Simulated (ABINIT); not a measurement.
K2S (Fm-3m), treated twice.

The structure is cubic, space group Fm-3m (No. 225). Conventional cell: a = 7.391 Å, b = 7.391 Å, c = 7.391 Å, α = 90.00°, β = 90.00°, γ = 90.00°. Nearest to K lie 4 S at 3.20 Å. Nearest to S lie 8 K at 3.20 Å. Farther neighbours and most contacts between anions are not listed.

```cif
data_structure
_symmetry_space_group_name_H-M 'P 1'
_symmetry_Int_Tables_number 1
_cell_length_a 5.2262
_cell_length_b 5.2262
_cell_length_c 5.2262
_cell_angle_alpha 60.000
_cell_angle_beta 60.000
_cell_angle_gamma 60.000
_cell_volume 100.94
loop_
_atom_site_label
_atom_site_type_symbol
_atom_site_fract_x
_atom_site_fract_y
_atom_site_fract_z
_atom_site_occupancy
K1 K 0.25000 0.25000 0.25000 1
K2 K 0.75000 0.75000 0.75000 1
S3 S 0.00000 0.00000 0.00000 1
```

The cell and positions come from the Crystallography Open Database and are kept as given unless a step says otherwise.

The first (ABINIT, G0W0 on PBE, norm-conserving files, 2×2×2 mesh, 53 bands, screening to 87.1 eV, Godby-Needs plasmon pole) moved the gap on the mesh from 2.40 eV to 3.62 eV.

What gap does the second give (ABINIT, QSGW on PBE, norm-conserving files, 2×2×2 mesh, 53 bands, screening to 87.1 eV, Godby-Needs plasmon pole, carried to self-consistency)?

4.29 eV, that is +0.66 eV from the first. Updating levels and orbitals weakens the screening, and without vertex terms the gap overshoots.

The 2×2×2 mesh is coarse for this cell, which bears on the long-range parts of exchange and screening.

In the updated screening the q = 0 part is built from Kohn-Sham bands under a rigid shift, the other q from the quasiparticle levels.

Wall times in the study that this comes from, which may hold more runs than are used here (ABINIT, PBE, K2S, 3 atoms, cutoff 33 Ha), all on 4 MPI ranks of Arm Neoverse N1, shared host:

| run | k-mesh | bands | screening cutoff | frequencies | runs | wall time |
| --- | --- | --- | --- | --- | --- | --- |
| SCF | 6×6×6 | – | – | – | 1 | 36 s |
| states at fixed density | 2×2×2 | 57 | – | – | 1 | 20 s |
| screening | 2×2×2 | 53 | 3.2 Ha | plasmon pole | 1 | 7.2 s |
| G0W0 self-energy | 2×2×2 | 53 | 3.2 Ha | plasmon pole | 1 | 6.1 s |
| QSGW self-energy, one cycle | 2×2×2 | 53 | 3.2 Ha | plasmon pole | 4 | 13 to 14 s each |
| screening, one cycle | 2×2×2 | 53 | 3.2 Ha | plasmon pole | 6 | 4.9 to 6 s each |

Each time is that of one step. Some steps read the files of earlier runs, which need not all be listed here.

[Paths, hosts, dates, memory and timing lines, banners, echoed tables and standing remarks are left out of the program output.]

[Logs are printed without paths, hosts, clocks, repeated set-up lines and the standing remarks that a program may print on its own settings, such as how far it seeks lower states.]

[Runs of the session that timed out or met a known fault of the program may be left out.]

[Hosts, paths, dates, database ids (printed as entryN), source tags and the programs' standing remarks are cut or masked in the printed files.]

[G0W0 gaps are taken among the corrected bands and points alone; a level outside them can change the order at an edge.]

[Where the unnamed code stands beside ABINIT at settings called matched, ABINIT's density can come from a denser mesh and the files from another edition; pairs whose starting gaps differed by over 0.03 eV were left out, so agreement reads better than it is.]
